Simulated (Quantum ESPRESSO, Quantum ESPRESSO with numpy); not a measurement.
# MoSe2: Seebeck coefficient, 300 K against p-type doping, fitted and tested on a withheld row

The database entry behind the starting cell has ideal inner coordinates that were not refined, so it need not match the best structure at ambient conditions.

System: MoSe2, 2 Mo and 4 Se in the cell, space group P6_3/mmc. Cell as run: a = 3.288, b = 3.288, c = 12.900 Å, angles 90.0, 90.0, 120.0°, 6 atoms. From the study “Carriers in MoSe2”.

Method: DFT PBE, scalar-relativistic, plane waves, PseudoDojo norm-conserving pseudopotentials (Quantum ESPRESSO 7.5). Settings shared by all rows: cutoff 86 Ry. Semilocal functionals usually give gaps that are too small, and light masses that are too light along with them. Spin–orbit coupling is left out, which can shift and split bands of the heavier elements.

Mean of the diagonal.

Computed values, one withheld:

```tsv
p-type doping (cm⁻³)	Seebeck coefficient, 300 K (μV/K)
1.000e17	677.4
1.000e18	479.1
3.000e18	?
1.000e19	281.7
3.000e19	190.2
1.000e20	101.6
3.000e20	52.4
1.000e21	33.4
```

**Question.** Fit the rows given and predict the Seebeck coefficient, 300 K at p-type doping = 3.000e18 cm⁻³.

**Law.** For a non-degenerate semiconductor the Seebeck coefficient moves by (k/e) ln 10 = 198 μV/K for each decade of carriers, a straight line in log10 n. Only rows with |S| over 200 μV/K (a picked bound, near the onset of degeneracy) and past any maximum of |S| are used. In symbols, S = c0 + c1 log10 n, with Seebeck coefficient, 300 K in μV/K.

**Fit.** Least squares on 3 rows: the means are 18 for log10 n and 479.4 for the value; the sums about the means are Sxx = 2 and Sxy = -395.7. So c1 = Sxy/Sxx = -197.85 and c0 = 479.4 − c1 × 18 = 4040.7.

```tsv
p-type doping (cm⁻³)	log10 n	computed	fit	computed − fit
1.000e17	17	677.4	677.25	0.15
1.000e18	18	479.1	479.40	-0.30
1.000e19	19	281.7	281.55	0.15
```

The slope is -198 μV/K a decade, 100 % of the non-degenerate 198.

**Prediction.** At p-type doping = 3.000e18 cm⁻³, log10 n = 18.477, so the law predicts 385.03 μV/K. The computed value is 384.6 μV/K, 0.43 below the prediction (0.1 % of it). The row lies between fitted rows, so this is an interpolation.

Measured cost of this study's runs, whether or not they are used above (Quantum ESPRESSO's pw.x, PBE, MoSe2, 6 atoms, cutoff 86 Ry), all on 4 MPI ranks of AMD EPYC (Zen 3), shared host:

| run | k-mesh | dense mesh | runs | wall time |
| --- | --- | --- | --- | --- |
| SCF | 6×6×2 | – | 1 | 83 s |
| SCF | 9×9×2 | – | 1 | 4.3 min |
| states at fixed density | 18×18×4 | 18×18×4 | 1 | 6.1 min |
| bands at fixed density | – | – | 3 | 65 s to 11 min each |

Each time is that of one step. Some steps read the files of earlier runs, which need not all be listed here.

[Launcher and loader lines and one remark on files are left out of these logs.]

[Logs are printed without paths, hosts, clocks, repeated set-up lines and the standing remarks that a program may print on its own settings, such as how far it seeks lower states.]

[Hosts, paths, dates, database ids (printed as entryN), source tags and the programs' standing remarks are cut or masked in the printed files.]
